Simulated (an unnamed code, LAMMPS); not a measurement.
## Liquid (Cs,Rb)F at 1500 K (78 atoms): a single point

Wanted: forces, charges and levels of liquid (Cs,Rb)F at 1500 K (78 atoms).

Main program and level: unnamed code; Kohn-Sham DFT, PBEsol, PAW (set soft_2), plane waves.

### Step 1. Starting point

The cell holds 78 atoms: 20 Cs, 19 Rb and 39 F. Cell: a = 14.289 Å, b = 14.289 Å, c = 14.289 Å, α = 90.0°, β = 90.0°, γ = 90.0°. 78 atoms (20 Cs, 19 Rb, 39 F) placed at random at 3.13 g/cm³, melted at 1600 K for 10 ps at fixed volume with the Lennard-Jones and Coulomb ion parameters for SPC/E (Joung and Cheatham, J. Phys. Chem. B 112, 9020 (2008)), full charges. Snapshot at the end of a hold of 15 ps at 1500 K and zero pressure.

Before any run, some limits are plain. The starting topology of bonds comes from the classical model, and needn't be the one that DFT or experiment would give. The ion parameters were fitted for water, not for melts, so the density of this cell may lie well off the real melt's. Sampling is at Γ alone, for a cell whose shortest periodic width is 14 Å. No spin–orbit coupling is included, so levels derived from the heavy atoms are approximate.

### Step 2. Making the structure

A classical potential supplies the starting structure, since it reaches far longer times than DFT.

This step: classical MD, Lennard-Jones and Coulomb ion parameters for SPC/E (Joung and Cheatham, J. Phys. Chem. B 112, 9020 (2008)), full charges (LAMMPS 22 Jul 2025 - Update 4).

Input file in.lmp:

```
# melt-quench of Cs20Rb19F39
units metal
atom_style charge
boundary p p p
region box block 0 13.8581 0 13.8581 0 13.8581
create_box 3 box
mass 1 132.9055   # Cs
mass 2 85.4678   # Rb
mass 3 18.9984   # F
create_atoms 1 random 20 284601 NULL overlap 2.2 maxtry 2000
create_atoms 2 random 19 284608 NULL overlap 2.2 maxtry 2000
create_atoms 3 random 39 284615 NULL overlap 2.2 maxtry 2000
pair_style lj/cut/coul/long 9.0
pair_modify mix arithmetic tail yes
pair_coeff 1 1 0.003897 3.6010   # Cs
pair_coeff 2 2 0.019302 3.0950   # Rb
pair_coeff 3 3 0.000321 4.0215   # F
set type 1 charge 1
set type 2 charge 1
set type 3 charge -1
kspace_style pppm 1.0e-4
neigh_modify delay 0 every 1 check yes
thermo_style custom step time temp pe press density
thermo_modify norm yes
timestep 0.002
thermo 100
min_style cg
minimize 1e-4 1e-4 200 2000
reset_timestep 0
velocity all create 1600 284602 mom yes dist gaussian
fix lim all nve/limit 0.05
fix lan all langevin 1600 1600 0.2 284603 zero yes
thermo 500
run 1000 post no
# [... 34 lines left out ...]
compute msd all msd com yes
thermo 1875
fix md all npt temp 1000 1000 0.2 iso 0 0 2
run 7500 post no
print "== T1000: mean square displacement over the hold $(c_msd[4]:%.2f) A^2"
unfix md
uncompute msd
write_dump all custom T1000.dump id type xs ys zs modify sort id
```

Started as:

```
$ lmp -in in.lmp -log none -nocite
```

Numbers of over 12 decimals in the logs are rounded to 6 here.

Output:

```text
LAMMPS (22 Jul 2025 - Update 4)
Created orthogonal box = (0 0 0) to (13.8581 13.8581 13.8581)
Created 20 atoms
Created 19 atoms
Created 39 atoms
PPPM initialization ...
  G vector (1/distance) = 0.31402004
  grid = 10 10 10
  estimated relative force accuracy = 5.4833495e-05
   Step          Time           Temp          PotEng         Press         Density
         0   0              0             -0.76370794     146380.16      3.1339756
       100   0.2            0             -3.8904638     -10784.548      3.1339756
       102   0.204          0             -3.8914618     -10742.708      3.1339756
102 steps with 78 atoms
Minimization stats:
  Stopping criterion = energy tolerance
  Energy initial, next-to-last, final =
    -0.763707944200885  -3.89113778073694  -3.89146175665667
  Force two-norm initial, final = 90.722281 0.35352798
  Iterations, force evaluations = 102 116
[... 30 lines left out ...]
== T1500: mean square displacement over the hold 76.43 A^2
   Step          Time           Temp          PotEng         Press         Density
[... 5 lines left out ...]
2500 steps with 78 atoms
   Step          Time           Temp          PotEng         Press         Density
[... 6 lines left out ...]
7500 steps with 78 atoms
== T1100: mean square displacement over the hold 20.93 A^2
   Step          Time           Temp          PotEng         Press         Density
[... 5 lines left out ...]
2500 steps with 78 atoms
   Step          Time           Temp          PotEng         Press         Density
[... 2 lines left out ...]
     31875   63.75          881.08264     -3.8038285      429.83722      3.4207192
     33750   67.5           1132.3117     -3.785527      -2553.3375      3.4416911
     35625   71.25          947.84662     -3.8350319      3941.0186      3.7992854
     36000   72             1003.1976     -3.8070507      140.7355       3.595443
7500 steps with 78 atoms
== T1000: mean square displacement over the hold 12.41 A^2
```

### Step 3. Plane-wave single point

The electrons are solved once, with the atoms held.

Input file input.yaml:

```yaml
crystal:
  lattice:
    - [14.2889, 0.0, 0.0]
    - [0.0, 14.2889, 0.0]
    - [0.0, 0.0, 14.2889]
  atoms:
    - { symbol: Cs, position: [0.40455, 0.22481, 0.32464] }
    - { symbol: Cs, position: [0.47426, 0.14291, 0.5303] }
    - { symbol: Cs, position: [0.55279, 0.91268, 0.1484] }
    - { symbol: Cs, position: [0.87515, 0.01361, 0.59786] }
    - { symbol: Cs, position: [0.31457, 0.76722, 0.0318] }
    - { symbol: Cs, position: [0.2248, 0.44576, 0.18379] }
    - { symbol: Cs, position: [0.02444, 0.63533, 0.06631] }
    - { symbol: Cs, position: [0.91444, 0.12234, 0.86962] }
    - { symbol: Cs, position: [0.0855, 0.89126, 0.5055] }
    - { symbol: Cs, position: [0.43986, 0.50709, 0.97648] }
    - { symbol: Cs, position: [0.13957, 0.92945, 0.87823] }
    - { symbol: Cs, position: [0.43532, 0.39078, 0.64999] }
    - { symbol: Cs, position: [0.78336, 0.81761, 0.39852] }
    - { symbol: Cs, position: [0.99824, 0.74182, 0.83489] }
    - { symbol: Cs, position: [0.94043, 0.44984, 0.80085] }
    - { symbol: Cs, position: [0.10394, 0.30148, 0.56393] }
    - { symbol: Cs, position: [0.26666, 0.41886, 0.82396] }
    - { symbol: Cs, position: [0.85613, 0.82558, 0.05744] }
    - { symbol: Cs, position: [0.09528, 0.25241, 0.00465] }
    - { symbol: Cs, position: [0.8243, 0.70522, 0.58044] }
    - { symbol: Rb, position: [0.67237, 0.65388, 0.21763] }
    - { symbol: Rb, position: [0.91481, 0.60466, 0.34074] }
    - { symbol: Rb, position: [0.31776, 0.81232, 0.29814] }
    - { symbol: Rb, position: [0.82973, 0.45092, 0.06706] }
    - { symbol: Rb, position: [0.42406, 0.1426, 0.05541] }
    - { symbol: Rb, position: [0.51738, 0.74991, 0.49687] }
    - { symbol: Rb, position: [0.33387, 0.54248, 0.42735] }
    - { symbol: Rb, position: [0.69751, 0.19005, 0.13712] }
    - { symbol: Rb, position: [0.60386, 0.56096, 0.71729] }
    - { symbol: Rb, position: [0.16401, 0.95824, 0.14851] }
    - { symbol: Rb, position: [0.69482, 0.71181, 0.89143] }
    - { symbol: Rb, position: [0.65666, 0.277, 0.85599] }
    - { symbol: Rb, position: [0.36294, 0.86304, 0.71728] }
    - { symbol: Rb, position: [0.63363, 0.92471, 0.82016] }
    - { symbol: Rb, position: [0.15578, 0.12941, 0.382] }
    - { symbol: Rb, position: [0.14448, 0.65206, 0.55282] }
    - { symbol: Rb, position: [0.6513, 0.44856, 0.38745] }
    - { symbol: Rb, position: [0.69896, 0.21202, 0.55908] }
    - { symbol: Rb, position: [0.4513, 0.12366, 0.82762] }
    - { symbol: F, position: [0.17037, 0.93156, 0.3366] }
    - { symbol: F, position: [0.41767, 0.97651, 0.56746] }
    - { symbol: F, position: [0.29919, 0.26445, 0.52476] }
    - { symbol: F, position: [0.67489, 0.62701, 0.413] }
    - { symbol: F, position: [0.86616, 0.60744, 0.98279] }
    - { symbol: F, position: [0.23005, 0.23884, 0.2289] }
    - { symbol: F, position: [0.08306, 0.07411, 0.96557] }
    - { symbol: F, position: [0.98803, 0.63021, 0.6691] }
    - { symbol: F, position: [0.23997, 0.60418, 0.86418] }
    - { symbol: F, position: [0.27988, 0.32886, 0.00281] }
    - { symbol: F, position: [0.9877, 0.10061, 0.4564] }
    - { symbol: F, position: [0.53444, 0.74389, 0.80633] }
    - { symbol: F, position: [0.58563, 0.13687, 0.6833] }
    - { symbol: F, position: [0.528, 0.11647, 0.20862] }
    - { symbol: F, position: [0.806, 0.90455, 0.90192] }
    - { symbol: F, position: [0.58931, 0.82263, 0.32164] }
    - { symbol: F, position: [0.04562, 0.88411, 0.70618] }
    - { symbol: F, position: [0.86356, 0.31089, 0.92602] }
    - { symbol: F, position: [0.24458, 0.67108, 0.1622] }
    - { symbol: F, position: [0.60977, 0.41241, 0.60946] }
    - { symbol: F, position: [0.57945, 0.24882, 0.41225] }
    - { symbol: F, position: [0.97557, 0.73568, 0.46725] }
    - { symbol: F, position: [0.29626, 0.74101, 0.50206] }
    - { symbol: F, position: [0.10563, 0.48484, 0.46331] }
    - { symbol: F, position: [0.63267, 0.46732, 0.90816] }
    - { symbol: F, position: [0.44372, 0.32794, 0.83874] }
    - { symbol: F, position: [0.84849, 0.75182, 0.2379] }
    - { symbol: F, position: [0.78076, 0.47923, 0.24847] }
    - { symbol: F, position: [0.03979, 0.42014, 0.09224] }
    - { symbol: F, position: [0.58583, 0.14846, 0.96339] }
    - { symbol: F, position: [0.4548, 0.57763, 0.58154] }
    - { symbol: F, position: [0.65229, 0.76933, 0.04949] }
    - { symbol: F, position: [0.08613, 0.82575, 0.04085] }
    - { symbol: F, position: [0.34149, 0.95354, 0.88611] }
    - { symbol: F, position: [0.8308, 0.16859, 0.68214] }
    - { symbol: F, position: [0.08375, 0.32858, 0.77651] }
    - { symbol: F, position: [0.4196, 0.46701, 0.27692] }
    - { symbol: F, position: [0.73839, 0.87376, 0.62501] }
    - { symbol: F, position: [0.35991, 0.93827, 0.15993] }
kpoints:
  mp_grid: { grid: [1, 1, 1] }
hamiltonian:
  xc: pbesol
scf:
  occupations: { method: gaussian, width: 0.05 }
output:
  forces: true
  stress: true
  populations: true
  dos:
    method: { smearing: { sigma: 0.1 } }
    de: 0.1
    projected: { site_lists: { Cs: [Cs], F: [F], Rb: [Rb] } }
  eigenvalues: true
  write_density: true
  write_potential: true
  volumetric_format: npy
```

Started as:

```
$ dft run input.yaml --threads 8 --pin off --max-ram 15872MiB --backend cpu --events-out ev --progress --plain --runs-dir out
```

Output:

```text
Engine: dft, aarch64-unknown-linux-gnu
Pseudopotentials: kind: paw
Pseudopotential: Cs, paw, valence charge 9, recommended cutoff 420 eV (normal), Cs.paw
Pseudopotential: Rb, paw, valence charge 9, recommended cutoff 420 eV (normal), Rb.paw
Pseudopotential: F, paw, valence charge 7, recommended cutoff 420 eV (normal), F.paw
[... 3 lines on functional and potentials left out ...]
Crystal: 78 atoms, lattice volume = 2917.403 Å³
Basis set: ecut = 420 eV, 57243 PW (Γ), exchange–correlation on 192×192×192 points (8 copies of the dense FFT grid, shifted against one another)
Bands: 390, of which v1, the nominal top of the filled ones, is band 312 counted from 1 (311 counted from 0)
Symmetry: 1 space group operations
Space group: P1 (ITA 1), of the structure as read, at distance tolerance 1.4e-4 Å
k-points: 1
[... 10 lines on functional and potentials left out ...]
Initial density: superposition of atomic densities (neutral atoms: chi_scale 0, normalization atom), corrected by the library's trained network
Initial wavefunctions: pseudopotential atomic-orbital guess
Functional: x = pbesol(κ = 0.804, μ = 0.123457), c = pbesol(β = 0.046)
SCF iter   1: F=—  HF=-204133.080439 eV  |F-HF|=—  |Δ(HF+E_count)|=         —  Δρ=7.26e-3  dr2=1.12e0  ethr=1.77e-3  ⟨swp⟩=7.0  Hψ=1813  notcnv=0  defer=56
preconditioner: auto → Resta (q_TF=auto, 2.110 Å⁻¹)  ε∞=3.1  [insulator: Δε(μ)=2.935 eV  Ē_g=10.284 eV  σ=0.050 eV  W_gap=1.00  n_scr=460 (ndim 8)  ℏωp=14.9 eV  f_vac=0.313  D(μ)=0.00/eV (n_scr^D=0)  ε∞_Penn≈3.1]
SCF iter   2: F=—  HF=-204132.848314 eV  |F-HF|=—  |Δ(HF+E_count)|=   2.32e-1  Δρ=2.92e-3  dr2=1.63e-1  ethr=1.79e-4  ⟨swp⟩=2.0  Hψ=744  notcnv=0  defer=72
SCF iter   3: F=—  HF=-204132.816176 eV  |F-HF|=—  |Δ(HF+E_count)|=   3.21e-2  Δρ=5.89e-4  dr2=2.63e-2  ethr=2.61e-5  ⟨swp⟩=2.0  Hψ=591  notcnv=0  defer=72
SCF iter   4: F=—  HF=-204132.817869 eV  |F-HF|=—  |Δ(HF+E_count)|=   1.69e-3  Δρ=2.90e-4  dr2=2.96e-3  ethr=4.21e-6  ⟨swp⟩=2.0  Hψ=617  notcnv=0  defer=72
SCF iter   5: F=—  HF=-204132.818154 eV  |F-HF|=—  |Δ(HF+E_count)|=   2.85e-4  Δρ=2.37e-4  dr2=1.27e-3  ethr=4.74e-7  ⟨swp⟩=2.0  Hψ=613  notcnv=0  defer=72
SCF iter   6: F=—  HF=-204132.818021 eV  |F-HF|=—  |Δ(HF+E_count)|=   1.33e-4  Δρ=3.59e-5  dr2=5.82e-5  ethr=2.04e-7  ⟨swp⟩=2.0  Hψ=736  notcnv=0  defer=72
SCF iter   7: F=—  HF=-204132.820593 eV  |F-HF|=—  |Δ(HF+E_count)|=   2.57e-3  Δρ=2.14e-5  dr2=1.21e-5  ethr=9.32e-9  ⟨swp⟩=2.0  Hψ=557  notcnv=0  defer=72
SCF iter   8: F=—  HF=-204132.820596 eV  |F-HF|=—  |Δ(HF+E_count)|=   2.37e-6  Δρ=1.51e-5  dr2=4.81e-6  ethr=1.94e-9  ⟨swp⟩=3.0  Hψ=607  notcnv=0  defer=72
SCF iter   9: F=—  HF=-204132.820596 eV  |F-HF|=—  |Δ(HF+E_count)|=   1.82e-8  Δρ=3.69e-6  dr2=4.35e-7  ethr=7.72e-10  ⟨swp⟩=2.0  Hψ=603  notcnv=0  defer=72
SCF iter  10: F=—  HF=-204132.820596 eV  |F-HF|=—  |Δ(HF+E_count)|=   1.95e-7  Δρ=2.25e-6  dr2=1.13e-7  ethr=1.60e-11  ⟨swp⟩=22.0  Hψ=3852  notcnv=0
SCF iter  11: F=-204132.820596 eV  HF=-204132.820596 eV  |F-HF|=3.14e-9  |Δ(HF+E_count)|=   9.63e-9  Δρ=5.02e-7  dr2=9.22e-9  ethr=1.60e-11  ⟨swp⟩=8.0  Hψ=2348  notcnv=0
SCF 1 converged in 11 iterations: F = -204132.820596 eV  dr2 = 9.22e-9
  greatest PAW one-centre occupation: 0.973 electrons in one spin orbital (limit 2), on the Rb atom at site 30 (counted from 0), in its partial waves of l = 0
WARN: The output density's exchange-correlation potential varies sharply where the density is thin. Do not read a vacuum level from v_tot or v_xc, or from such a field of the output density. On a cell that repeats whose density bears no net charge and no dipole along the vacuum's axis use v_es (v_loc + v_h of the components); [...]
SCF converged after 11 iterations
Free energy (F): -204132.820596 eV
Harris-Foulkes:  -204132.820596 eV  (|F-HF|=3.14e-9)
Internal energy: -204132.820596 eV  (E = F + TS)
E sigma→0 (E₀):  -204132.820596 eV
Fermi energy:    2.289290 eV
--- Per-component energies (eV) ---
  E_band       = -4878.519186
  E_kinetic    = 14546.149681
  E_local      = -54660.209279  (includes V_loc(G=0)·N_el)
  E_nonlocal   = 6810.353947
  E_hartree    = 20617.430405
  E_xc         = -9008.397159
  E_vxc        = -9105.806161  (∫ρ·V_xc dr)
  E_paw        = -156021.010429  (= ΣΔE_a)
  E_vpaw       = -3703.944564  (= ΣTr[D̂ρ^β])
  E_aug_tail   = 0.078668  (compensation charges beyond the density's cutoff)
  E_ewald      = -26424.104639
  E_core_change = 6.888208  (= ΣΔE_core)
  E_smearing   = -0.000000  (= −TS)
  E_closure    = -0.000000  (closes the sum)
  Σ components = -204132.820596   (vs F -204132.820596, Δ=0.00e0)
--- Forces (eV/Å), atoms counted from 1 ---
  atom   1  Cs    -0.16753753     0.57580084    -0.64403216
  atom   2  Cs    -0.41091624    -0.35613201     0.58652611
  atom   3  Cs    -0.11136215     0.17483057     0.41870219
  atom   4  Cs     0.15665910    -0.03771737     0.07640579
  atom   5  Cs    -0.05124812     0.17545779    -0.57979693
  atom   6  Cs     0.04282093    -0.45568449    -0.12752896
  atom   7  Cs     1.02503278    -0.38400322     0.58839421
  atom   8  Cs    -0.21307314     0.22924884    -0.36442709
  atom   9  Cs     0.20631158     0.11038638    -0.10476042
  atom  10  Cs     0.28513992    -0.47347561    -0.08614305
  atom  11  Cs     0.55837643     0.22389730    -0.18633403
  atom  12  Cs    -0.06801388    -0.24704193    -0.55030450
  atom  13  Cs    -0.74362456     0.91158116    -1.13567978
  atom  14  Cs    -0.10772936    -0.28064023    -0.80608443
[...]
atom  77  F      0.08365628    -0.33323042    -0.08761244
  atom  78  F     -0.23978800    -0.37387163    -0.21573433
  max |Σ_I F_I| component: 1.48e-5 eV/Å
--- Stress (GPa, compression-positive) ---
       -1.509335      -0.083559       0.055528
       -0.083559      -1.405888      -0.018859
        0.055528      -0.018859      -0.956850
  P = ⅓ Tr σ = -1.2907 GPa (-12.907 kbar)
--- Band table (eV) ---
  k-point 0: bands = ["-26.1849", "-25.1270", "-24.7981", "-24.7334", [... 374 levels ...], "7.5479", "7.5630", "7.5838", "7.5923", "7.6294", "7.6711", "7.6816", "7.7058", "7.7167", "7.7216", "7.8020", "7.8207"]
--- Löwdin populations: 78 sites ---
  site symbol       q [e]
     0     Cs      8.0768
     1     Cs      8.0428
     2     Cs      8.0699
[...]
77      F      7.7888
  spilling = 0.006953 (of n_electrons = 624.000000)
```

Wall time 30 s (8 threads of Arm Neoverse V1, shared host); peak memory 3.4 GiB.

Reading the cycles: dr2 is the Hartree energy of the density residual (eV), the measure of convergence; HF is the Harris–Foulkes estimate of the energy, which meets the free energy F at convergence.

The program notes that the exchange-correlation potential is rough where the density is thin.

The run gave:

```yaml
free_energy: -204132.8206 eV
free_energy_per_atom: -2617.0874 eV/atom
scf_cycles: 11
pressure: -1.291 GPa
r_m_s_force_component: 0.3373 eV/Å
longest_force: 1.729 eV/Å
fermi_energy: 2.289 eV
spacing_of_highest_filled_and_lowest_empty_level: 3.064 eV
spilling_of_the_projection: 0.006953
```

Length of the force by element:

| element | coordination | atoms | mean length of the force (eV/Å) | spread | least | most |
| --- | --- | --- | --- | --- | --- | --- |
| Cs | all | 20 | 0.728 | 0.417 | 0.178 | 1.73 |
| F | all | 39 | 0.417 | 0.173 | 0.0755 | 0.820 |
| Rb | all | 19 | 0.458 | 0.176 | 0.183 | 0.793 |

Löwdin charges by element (they lack the spilled electrons, 0.056 e an atom on average):

| element | coordination | atoms | mean charge (e) | spread | least | most |
| --- | --- | --- | --- | --- | --- | --- |
| Cs | all | 20 | 0.926 | 0.0113 | 0.906 | 0.957 |
| F | all | 39 | -0.791 | 0.0039 | -0.803 | -0.785 |
| Rb | all | 19 | 0.878 | 0.0103 | 0.863 | 0.916 |

Density of states as counts of states in windows of 1 eV (from the Fermi level), total and the larger projections:

| from (eV) | to (eV) | total | F p | Cs p | Rb s | Cs s | Rb p |
| --- | --- | --- | --- | --- | --- | --- | --- |
| -18 | -13 | 0.0 | 0.0 | 0.0 | 0.0 | 0.0 | 0.0 |
| -13 | -12 | 6.0 | 0.0 | 0.0 | 0.0 | 0.0 | 6.0 |
| -12 | -11 | 24.2 | 0.2 | 0.1 | 0.1 | 0.1 | 23.8 |
| -11 | -10 | 82.0 | 0.7 | 1.0 | 0.2 | 0.1 | 79.8 |
| -10 | -9 | 11.5 | 0.2 | 8.7 | 0.0 | 0.1 | 2.5 |
| -9 | -8 | 58.1 | 1.5 | 55.6 | 0.2 | 0.3 | 0.3 |
| -8 | -7 | 49.1 | 1.4 | 47.0 | 0.1 | 0.2 | 0.2 |
| -7 | -6 | 3.1 | 0.2 | 2.9 | 0.0 | 0.0 | 0.0 |
| -6 | -4 | 0.0 | 0.0 | 0.0 | 0.0 | 0.0 | 0.0 |
| -4 | -3 | 45.3 | 43.0 | 0.6 | 0.3 | 0.3 | 0.3 |
| -3 | -2 | 147.4 | 140.5 | 2.1 | 0.9 | 0.7 | 0.6 |
| -2 | -1 | 41.4 | 39.6 | 0.6 | 0.2 | 0.2 | 0.1 |
| -1 | 1 | 0.0 | 0.0 | 0.0 | 0.0 | 0.0 | 0.0 |
| 1 | 2 | 2.1 | 0.0 | 0.0 | 1.1 | 0.7 | 0.0 |
| 2 | 3 | 11.1 | 0.3 | 0.2 | 4.6 | 3.9 | 0.1 |
| 3 | 4 | 33.8 | 0.9 | 0.3 | 9.9 | 9.4 | 0.1 |
| 4 | 5 | 63.4 | 1.0 | 0.2 | 7.6 | 7.8 | 0.1 |

Between -26 and -18 eV lie 120 more states.

The stored curve holds about 588 of the 624 electrons; the rest, give or take the few that broadening carries across the Fermi level, lie in deeper levels below its range.

The levels nearest the highest filled one (over half full), pooled over k-points and spins:

| level less the highest filled one (eV) | occupation |
| --- | --- |
| -0.207 | 2 |
| -0.197 | 2 |
| -0.178 | 2 |
| -0.129 | 2 |
| -0.0853 | 2 |
| 0 | 2 |
| 3.06 | 0 |
| 3.64 | 0 |
| 4.11 | 0 |
| 4.19 | 0 |
| 4.21 | 0 |
| 4.33 | 0 |

Electrostatic potential energy in the ac plane at fractional y = 0.129, with atoms of Cs and Rb and F within 0.2 Å of it. With pseudopotentials it is smooth inside the atoms' cores, unlike the true potential.

Ten even steps from '0' (-34 eV) to '9' (8 eV), each cell a mean:
```
9998999999999988777898300799999998888889
8999999999999988888899634999999988643357
8999999999999988643578999999999987323324
7899999999999986100037899999999987323324
8999999999999886100037899999999998754457
9999999999999988644579999999999999998888
9999999999999999888999645999999998999999
9999999999999999999998100699999964699999
9999999999999999998899756999999998999999
9999999999999999865457899988889999999999
9999999999999998533334789887788899999999
9999999999999998533333689888888899999999
3899888889999998754346899999899999999962
5898621258899999888889999999999999999974
9997100016899998888999999999999999999999
9987400037899888888999999999999999999999
9998876788999988889999999999999999999999
9999999999999999999998999999999999999999
9999999999999999999710289988888889999999
9999999999999999999831499876677888999999
9999999999999988778999999864357888999999
9999999999999874112689999876667888999999
9999999999999860000279999988888888999999
9999999999999874112689878999999999999999
```
Columns run along a (14.3 Å; values clipped at the 3rd and 97th percentile), rows up along c (14.3 Å). Atoms in or near the plane, at fractional coordinates: Cs at (0.47, 0.53), Cs at (0.91, 0.87), Rb at (0.42, 0.06), Rb at (0.16, 0.38), Rb at (0.45, 0.83), F at (0.59, 0.68), F at (0.53, 0.21).

(Part 1 of 2 ends here.)

[Logs are printed without paths, hosts, clocks, repeated set-up lines and the standing remarks that a program may print on its own settings, such as how far it seeks lower states.]

[Hosts, paths, dates, database ids (printed as entryN), source tags and the programs' standing remarks are cut or masked in the printed files.]
